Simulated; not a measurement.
# AlAs: dynamical quadrupoles

Wanted: dynamical quadrupoles and the clamped-ion piezoelectric tensor of AlAs.

Main program and level: unnamed code; DFT PBE, scalar-relativistic, plane waves, norm-conserving pseudopotentials.

**1. The starting structure**

It takes space group F-43m (No. 216, cubic). The conventional cell has a = 5.661 Å, b = 5.661 Å, c = 5.661 Å, α = 90.00°, β = 90.00°, γ = 90.00°. Nearest to Al lie 4 As at 2.45 Å. Nearest to As lie 4 Al at 2.45 Å. Farther neighbours are not listed.

**2. Run at the given cell**

The cell keeps its given size, so that the results do not carry the functional's error in volume. Symmetry or small forces leave the ions in place.

File input.yaml:

```yaml
crystal:
  lattice:
    - [0.0, 2.8304, 2.8304]
    - [2.8304, 0.0, 2.8304]
    - [2.8304, 2.8304, 0.0]
  atoms:
    - { symbol: Al, position: [0.0, 0.0, 0.0] }
    - { symbol: As, position: [0.75, 0.75, 0.75] }
kpoints:
  mp_grid: { grid: [8, 8, 8] }
hamiltonian:
  xc: pbe
  pseudopotentials: { kind: nc }
scf:
  occupations: { method: gaussian, width: 0.02 }
output:
  forces: true
  stress: true
  eigenvalues: true
  populations: true
```

On the command line:

```bash
$ dft run input.yaml --threads 4 --pin off --max-ram 9216MiB --backend cpu --events-out ev --progress --plain --runs-dir out
```

Numbers of over 12 decimals in the logs are rounded to 6 here.

Output:

```text
Engine: dft, x86_64-unknown-linux-gnu
Pseudopotentials: kind: nc
Pseudopotential: Al, nc, valence charge 3, recommended cutoff 544.227725 eV (normal), Al.nc.paw
Pseudopotential: As, nc, valence charge 15, recommended cutoff 1142.878222 eV (normal), As.nc.paw
Functional definition: PBE
  parameter kappa = 0.804
  parameter beta = 0.066725
  exchange = pbe_x(kappa = kappa, mu = beta*pi^2/3)
  correlation = pbe_c(beta = beta)
Crystal: 2 atoms, lattice volume = 45.350 Å³
Basis set: ecut = 1142.878222 eV, 3943 PW (Γ), exchange–correlation on 90×90×90 points (8 copies of the dense FFT grid, shifted against one another)
Bands: 13, of which v1, the nominal top of the filled ones, is band 9 counted from 1 (8 counted from 0)
Symmetry: 24 space group operations
Space group: F-43m (ITA 216), of the structure as read, at distance tolerance 3.6e-5 Å
k-points: 29 of 512 (time reversal used)
Non-local potential: Al, projectors of the file, l = 0: 2, l = 1: 2, l = 2: 2
Non-local potential: As, projectors of the file, l = 0: 2, l = 1: 2, l = 2: 2
Initial density: superposition of atomic densities (chi_scale 0.1, normalization cell, long waves kept (reshape's long-wave potential 0.00 eV rms))
Initial wavefunctions: pseudopotential atomic-orbital guess
Functional: x = pbe(κ = 0.804, μ = 0.219515), c = pbe(β = 0.066725)
SCF iter   1: F=—  HF=-3054.605087 eV  |F-HF|=—  |Δ(HF+E_count)|=         —  Δρ=3.68e-2  dr2=6.45e-1  ethr=3.10e-3  ⟨swp⟩=6.1  Hψ=2534  notcnv=0
preconditioner: auto → none  [insulator: Δε(μ)=1.791 eV  Ē_g=10.091 eV  σ=0.020 eV  W_gap=1.00  n_scr=14 (ndim 8)  ℏωp=15.6 eV  f_vac=0.000  D(μ)=0.00/eV (n_scr^D=0)  ε∞_Penn≈3.4]
SCF iter   2: F=—  HF=-3054.484127 eV  |F-HF|=—  |Δ(HF+E_count)|=   1.21e-1  Δρ=1.66e-2  dr2=9.50e-2  ethr=3.10e-3  ⟨swp⟩=2.1  Hψ=722  notcnv=0
SCF iter   3: F=—  HF=-3054.477234 eV  |F-HF|=—  |Δ(HF+E_count)|=   6.89e-3  Δρ=4.17e-3  dr2=7.30e-3  ethr=5.28e-4  ⟨swp⟩=3.0  Hψ=751  notcnv=0
SCF iter   4: F=—  HF=-3054.476147 eV  |F-HF|=—  |Δ(HF+E_count)|=   1.09e-3  Δρ=9.04e-4  dr2=1.12e-4  ethr=4.06e-5  ⟨swp⟩=2.2  Hψ=610  notcnv=0
SCF iter   5: F=—  HF=-3054.476176 eV  |F-HF|=—  |Δ(HF+E_count)|=   2.91e-5  Δρ=7.16e-5  dr2=1.53e-6  ethr=6.24e-7  ⟨swp⟩=3.0  Hψ=672  notcnv=0
SCF iter   6: F=—  HF=-3054.476113 eV  |F-HF|=—  |Δ(HF+E_count)|=   6.32e-5  Δρ=1.09e-5  dr2=3.76e-8  ethr=5.56e-10  ⟨swp⟩=8.0  Hψ=2166  notcnv=0
SCF iter   7: F=-3054.476113 eV  HF=-3054.476113 eV  |F-HF|=1.68e-10  |Δ(HF+E_count)|=   2.26e-8  Δρ=1.37e-6  dr2=5.01e-10  ethr=2.09e-10  ⟨swp⟩=2.9  Hψ=1308  notcnv=0
SCF 1 converged in 7 iterations: F = -3054.476113 eV  dr2 = 5.01e-10
SCF converged after 7 iterations
Free energy (F): -3054.476113 eV
Harris-Foulkes:  -3054.476113 eV  (|F-HF|=1.68e-10)
Internal energy: -3054.476113 eV  (E = F + TS)
E sigma→0 (E₀):  -3054.476113 eV
Fermi energy:    7.218982 eV
--- Per-component energies (eV) ---
  E_band       = -264.911095
  E_kinetic    = 2095.669719
  E_local      = -2812.246069  (includes V_loc(G=0)·N_el)
  E_nonlocal   = -1119.828714
  E_hartree    = 1019.221557
  E_xc         = -780.956546
  E_vxc        = -466.949642  (∫ρ·V_xc dr)
  E_ewald      = -1456.336059
  E_smearing   = -0.000000  (= −TS)
  E_closure    = -0.000000  (closes the sum)
  Σ components = -3054.476113   (vs F -3054.476113, Δ=0.00e0)
--- Forces (eV/Å), atoms counted from 1 ---
  atom   1  Al    -0.00000000    -0.00000000    -0.00000000
  atom   2  As     0.00000000     0.00000000     0.00000000
  max |Σ_I F_I| component: 2.78e-17 eV/Å
--- Stress (GPa, compression-positive) ---
        2.593903      -0.000000      -0.000000
       -0.000000       2.593903       0.000000
        0.000000       0.000000       2.593903
  P = ⅓ Tr σ = 2.5939 GPa (25.939 kbar)
--- Band table (eV; the first three rows and the last of 29) ---
  k-point 0: bands = [... 5 lower, -5.3711, 6.4977, 6.4977, 6.4977, 8.5416, 10.7964, 10.7964, 10.7964]
  k-point 1: bands = [... 5 lower, -5.2184, 5.0714, 6.3370, 6.3370, 9.2892, 11.0783, 11.0783, 11.1998]
  k-point 2: bands = [... 5 lower, -4.7948, 3.1145, 6.0198, 6.0198, 9.1133, 11.4202, 11.4202, 12.9489]
  k-point 28: bands = [... 5 lower, -3.3746, 1.4139, 3.3261, 3.6799, 10.8305, 12.1437, 12.2088, 12.5692]
--- Löwdin populations: 2 sites ---
  site symbol       q [e]
     0     Al      2.6730
     1     As     15.2736
  spilling = 0.002962 (of n_electrons = 18.000000)
```

The job ended after 13 s (4 threads of Intel Xeon at 2.50GHz (Skylake/Cascade Lake), shared host; peak memory 0.4 GiB; 17 s of CPU time).

The column dr2 measures how far the density is from self-consistency, as an energy; F and HF (Harris–Foulkes) agree once it is small.

Numbers from this step:

```yaml
free_energy: -3054.4761 eV
pressure: 2.594 GPa
energy_per_atom: -1527.2381 eV
volume_per_atom: 22.67 Å³/atom
vbm_k: 0, 0, 0
cbm_k: 0, -0.5, -0.5
gap_on_the_ground_state_mesh: 1.443 eV
direct_gap_on_the_ground_state_mesh: 2.044 eV
```

At this level the gap is 1.44 eV on the k-mesh of the self-consistent run, which can miss the band edges.

**3. Dynamical quadrupoles, k-mesh 8×8×8**

Beyond the dipole, a moving atom induces a quadrupole, which enters the long-range coupling of acoustic modes.

input.yaml, the sections that differ from step 2:

```yaml
scf:
  occupations: { method: fixed }
output:
  eigenvalues: true
phonons:
  method: dfpt
  dielectric: true
  rigid_motions: translations
  dynamical_quadrupoles: true
# crystal, kpoints, hamiltonian: as in step 2
```

Output:

```text
[...]
Crystal: 2 atoms, lattice volume = 45.350 Å³
Basis set: ecut = 1142.878222 eV, 3943 PW (Γ), exchange–correlation on 90×90×90 points (8 copies of the dense FFT grid, shifted against one another)
Bands: 13, of which v1, the nominal top of the filled ones, is band 9 counted from 1 (8 counted from 0)
Symmetry: 24 space group operations
k-points: 95 of 512 (irreducible under 4 space group operations, time reversal used)
[...]
SCF iter   1: F=—  HF=-3054.605150 eV  |F-HF|=—  |Δ(HF+E_count)|=         —  Δρ=3.68e-2  dr2=6.46e-1  ethr=3.10e-3  ⟨swp⟩=5.3  Hψ=6523  notcnv=0  defer=178
[...]
SCF iter   8: F=-3054.476113 eV  HF=-3054.476113 eV  |F-HF|=3.64e-12  |Δ(HF+E_count)|=  1.46e-10  Δρ=1.17e-7  dr2=2.97e-12  ethr=1.00e-12  ⟨swp⟩=11.3  Hψ=9708  notcnv=0
SCF 1 converged in 8 iterations: F = -3054.476113 eV  dr2 = 2.97e-12
DFPT response loops at Γ: preconditioner auto → none (the input reference at scf.mixing.eps_inf says where Resta's filter doesn't serve); β = 0.50; Broyden in place of MSR1
WARN: field response: the 8×8×8 k-mesh looks too coarse for the field response at k = (0.0000, 0.0000, 0.0000), direct gap 2.044 eV: take ε∞, Z* and everything formed from them as unconverged in the mesh. The response there varies over an interband length of 2.81 Å as this mesh's differences read it, which a coarse mesh reads short; the mesh's real-space period, 32.0 Å, is under 14 times that, 39.4 Å: field_mesh: auto, beside no phonons.dynamical_quadrupoles, solves it inside a basis that this mesh spans and, under method: fd, where it gets none, on a denser mesh; else type a denser kpoints.mp_grid, and compare
phonons.dynamical_quadrupoles, q = [0.0163, 0.0266, 0.0225]: solved on the whole k mesh, with every displacement of the atoms that it solves, because it does not carry the k mesh onto itself
NSCF: frozen V_eff on 1024 k-points
DFPT response loops at q = (0.016271, 0.026625, 0.022516) (fractional): preconditioner auto → none (the input reference at scf.mixing.eps_inf says where Resta's filter doesn't serve); β = 0.50; Anderson in place of MSR1
[...]
SCF converged after 8 iterations
Free energy (F): -3054.476113 eV
[...]
Internal energy: -3054.476113 eV  (E = F + TS)
E sigma→0 (E₀):  -3054.476113 eV
Fermi energy:    6.497665 eV
[...]
--- Band table (eV; the first three rows and the last of 95) ---
  k-point 0: bands = [... 5 lower, -5.3711, 6.4977, 6.4977, 6.4977, 8.5416, 10.7964, 10.7964, 10.7964]
  k-point 1: bands = [... 5 lower, -5.2184, 5.0714, 6.3370, 6.3370, 9.2892, 11.0783, 11.0783, 11.1998]
  k-point 2: bands = [... 5 lower, -4.7948, 3.1145, 6.0198, 6.0198, 9.1133, 11.4202, 11.4202, 12.9489]
  k-point 94: bands = [... 5 lower, -3.3746, 1.4139, 3.3261, 3.6799, 10.8305, 12.1437, 12.2088, 12.5692]
--- Phonons (Γ-DFPT): 2 representative perturbations + reference, on 95 of 512 k-points (Σ response iterations 11) ---
  k mesh reduced under 4 symmetry operations, with k and −k counted as one. Each operation leaves every solved perturbation unchanged. A smaller set is not considered because the run solves the response to a homogeneous field
  ASR residual: 5.911e-5 → 0.000e0 eV/Å²; symmetrization residual: 2.952e-5 eV/Å²
  ASR residual per site (eV/Å²): 3.59e-7 5.91e-5
  Γ frequencies (cm⁻¹): 0.00 0.00 0.00 360.42 360.42 360.42
  ε∞ (high-frequency dielectric tensor):
        9.057339     0.000000    -0.000000
       -0.000000     9.057339     0.000000
        0.000000     0.000000     9.057339
  ε⁰ (static dielectric tensor: ions relaxed, cell fixed):
       10.945568     0.000000    -0.000000
       -0.000000    10.945568     0.000000
        0.000000     0.000000    10.945568
  ε⁰ − ε∞ (ionic part):
        1.888229     0.000000     0.000000
        0.000000     1.888229     0.000000
        0.000000     0.000000     1.888229
  softest optical mode at Γ: 360.42 cm⁻¹; the repairs (sum rule, projections) moved no ω² at Γ by more than (1.41 cm⁻¹)²
  Born effective charges Z* (e; rows j = field, columns β = displacement):
    site 0:
         2.11766   -0.00000    0.00000
         0.00000    2.11766   -0.00000
         0.00000   -0.00000    2.11766
    site 1:
        -2.11766    0.00000   -0.00000
        -0.00000   -2.11766    0.00000
         0.00000    0.00000   -2.11766
  Z* charge neutrality: 5.558e-5 e pre-enforcement
  k-mesh period / interband length: 32.0 Å / 2.81 Å = 11.39 at k = (0.0000, 0.0000, 0.0000), direct gap 2.044 eV — UNDER 14: by this measure the k-mesh is too coarse for the response
  optical modes at Γ without the LO–TO term, one row a degenerate level:
      ω (cm⁻¹)  modes    IR ((D/Å)²/amu)
        360.42      3            15.6462
  optical modes at Γ + LO–TO along q̂ = [1.0000, 0.0000, 0.0000]:
      ω (cm⁻¹)  modes    IR ((D/Å)²/amu)
        360.42      2            10.4308
        396.21      1             5.2154
  optical modes at Γ + LO–TO along q̂ = [0.0000, 1.0000, 0.0000]:
      ω (cm⁻¹)  modes    IR ((D/Å)²/amu)
        360.42      2            10.4308
        396.21      1             5.2154
  optical modes at Γ + LO–TO along q̂ = [0.0000, 0.0000, 1.0000]:
      ω (cm⁻¹)  modes    IR ((D/Å)²/amu)
        360.42      2            10.4308
        396.21      1             5.2154
  Dynamical quadrupoles Q (e·Å), at zero macroscopic field:
    site 0          xx        yy        zz        yz        xz        xy
      x         0.0000    0.0000    0.0000   -7.1003    0.0000   -0.0000
      y        -0.0000    0.0000   -0.0000   -0.0000   -7.1003    0.0000
      z         0.0000    0.0000    0.0000   -0.0000   -0.0000   -7.1003
    site 1          xx        yy        zz        yz        xz        xy
      x        -0.0000   -0.0000   -0.0000    3.2160   -0.0000    0.0000
      y         0.0000    0.0000    0.0000    0.0000    3.2160   -0.0000
      z        -0.0000   -0.0000    0.0000    0.0000    0.0000    3.2160
  Q's dependence on the step in q: 5.53e-2 e·Å; a scale of what the loops' stops leave: 6.60e-4 e·Å; fit residual: 1.16e-4 e·Å
  Born charges from the same solves miss those of the field response on the same k-mesh (before the sum rule is enforced) by 4.77e-2 e
  Clamped-ion proper piezoelectric tensor, from the sum of Q over the cell (C/m²):
                    xx        yy        zz        yz        xz        xy
      x       -0.00000   0.00000   0.00000   0.68615  -0.00000   0.00000
      y        0.00000   0.00000   0.00000  -0.00000   0.68615  -0.00000
      z       -0.00000   0.00000   0.00000   0.00000  -0.00000   0.68615
```

Elapsed: 48 min, on 4 threads; peak memory 6.6 GiB; 2.4 h of CPU time.

Numbers from this step:

```
Γ frequencies : 0, 0, 0, 360.4, 360.4, 360.4 cm⁻¹ (negative: imaginary), no LO-TO term
point group   : -43m
```

ε∞:

```
9.06 0.00 0.00
0.00 9.06 0.00
0.00 0.00 9.06
```

Born charge (rows field, columns displacement) (e), principal values of the symmetric part by kind of site:

```
atom  atoms with these values    low  middle   high   mean
 Al1                        1   2.12    2.12   2.12   2.12
 As2                        1  -2.12   -2.12  -2.12  -2.12
```

In full for As2:

```
-2.12  0.00  0.00
 0.00 -2.12  0.00
 0.00  0.00 -2.12
```

ε₀ (ions relaxed, fixed cell):

```
10.95  0.00  0.00
 0.00 10.95  0.00
 0.00  0.00 10.95
```

No LO-TO term; unit eigenvectors of the mass-weighted matrix. The modes at Γ (shares of kinetic energy by element, %):

```
mode  frequency (cm⁻¹)  symmetry  Al %  As %
   1               0.0        T2    26    74
   2               0.0        T2    26    74
   3               0.0        T2    26    74
   4             360.4        T2    74    26
   5             360.4        T2    74    26
   6             360.4        T2    74    26
```

Displacements in mode 6 (360.4 cm⁻¹), the largest set to 1:
```
Al1  0.00  0.00  1.00
As2  0.00  0.00 -0.36
```

Transverse modes. Lines of the infrared spectrum (strongest = 100):

```
position (cm⁻¹)  label  IR intensity ((D/A)^2/amu), degenerate modes summed, relative
            360     T2                                                            100
```

Lorentz oscillators from the run's modes, damping 2 % of each frequency (typed, at least 3 cm⁻¹). Reflectivity, E along x against wavenumber; read off at these points:

wavenumber (cm⁻¹), reflectivity, E along x and a bar:
```
     20.0      0.287 #########
     40.0      0.287 #########
     60.0      0.288 #########
     80.0      0.289 #########
    100.0      0.290 #########
    120.0      0.291 #########
    140.0      0.293 #########
    160.0      0.295 ##########
    180.0      0.298 ##########
    200.0      0.301 ##########
    220.0      0.306 ##########
    240.0      0.312 ##########
    260.0      0.320 ###########
    280.0      0.332 ###########
    300.0      0.350 ############
    320.0      0.382 #############
    340.0      0.452 ################
    360.0      0.726 ##########################
    368.0      0.824 ##############################
    380.0      0.775 ############################
    400.0      0.049 
    420.0      0.105 ##
    440.0      0.153 ####
    460.0      0.178 #####
    480.0      0.194 ######
    500.0      0.204 ######
    520.0      0.211 ######
    540.0      0.217 #######
    560.0      0.222 #######
    580.0      0.225 #######
    600.0      0.228 #######
    620.0      0.230 #######
```

Quadrupole components over 0.05 e·Å (displacement β, moment γδ):

```
atom  β  γδ  Q (e·Å)
 Al1  x  yz    -7.10
 Al1  y  xz    -7.10
 Al1  z  xy    -7.10
 As2  x  yz     3.22
 As2  y  xz     3.22
 As2  z  xy     3.22
```

The ε∞ is isotropic, 9.06. Mean Born charge (rows field, columns displacement): Al1 2.12, As2 -2.12 e.

(Continued in part 2 of 2.)

[Launcher and loader lines and one remark on files are left out of these logs.]

[Logs are printed without paths, hosts, clocks, repeated set-up lines and the standing remarks that a program may print on its own settings, such as how far it seeks lower states.]

[Hosts, paths, dates, database ids (printed as entryN), source tags and the programs' standing remarks are cut or masked in the printed files.]
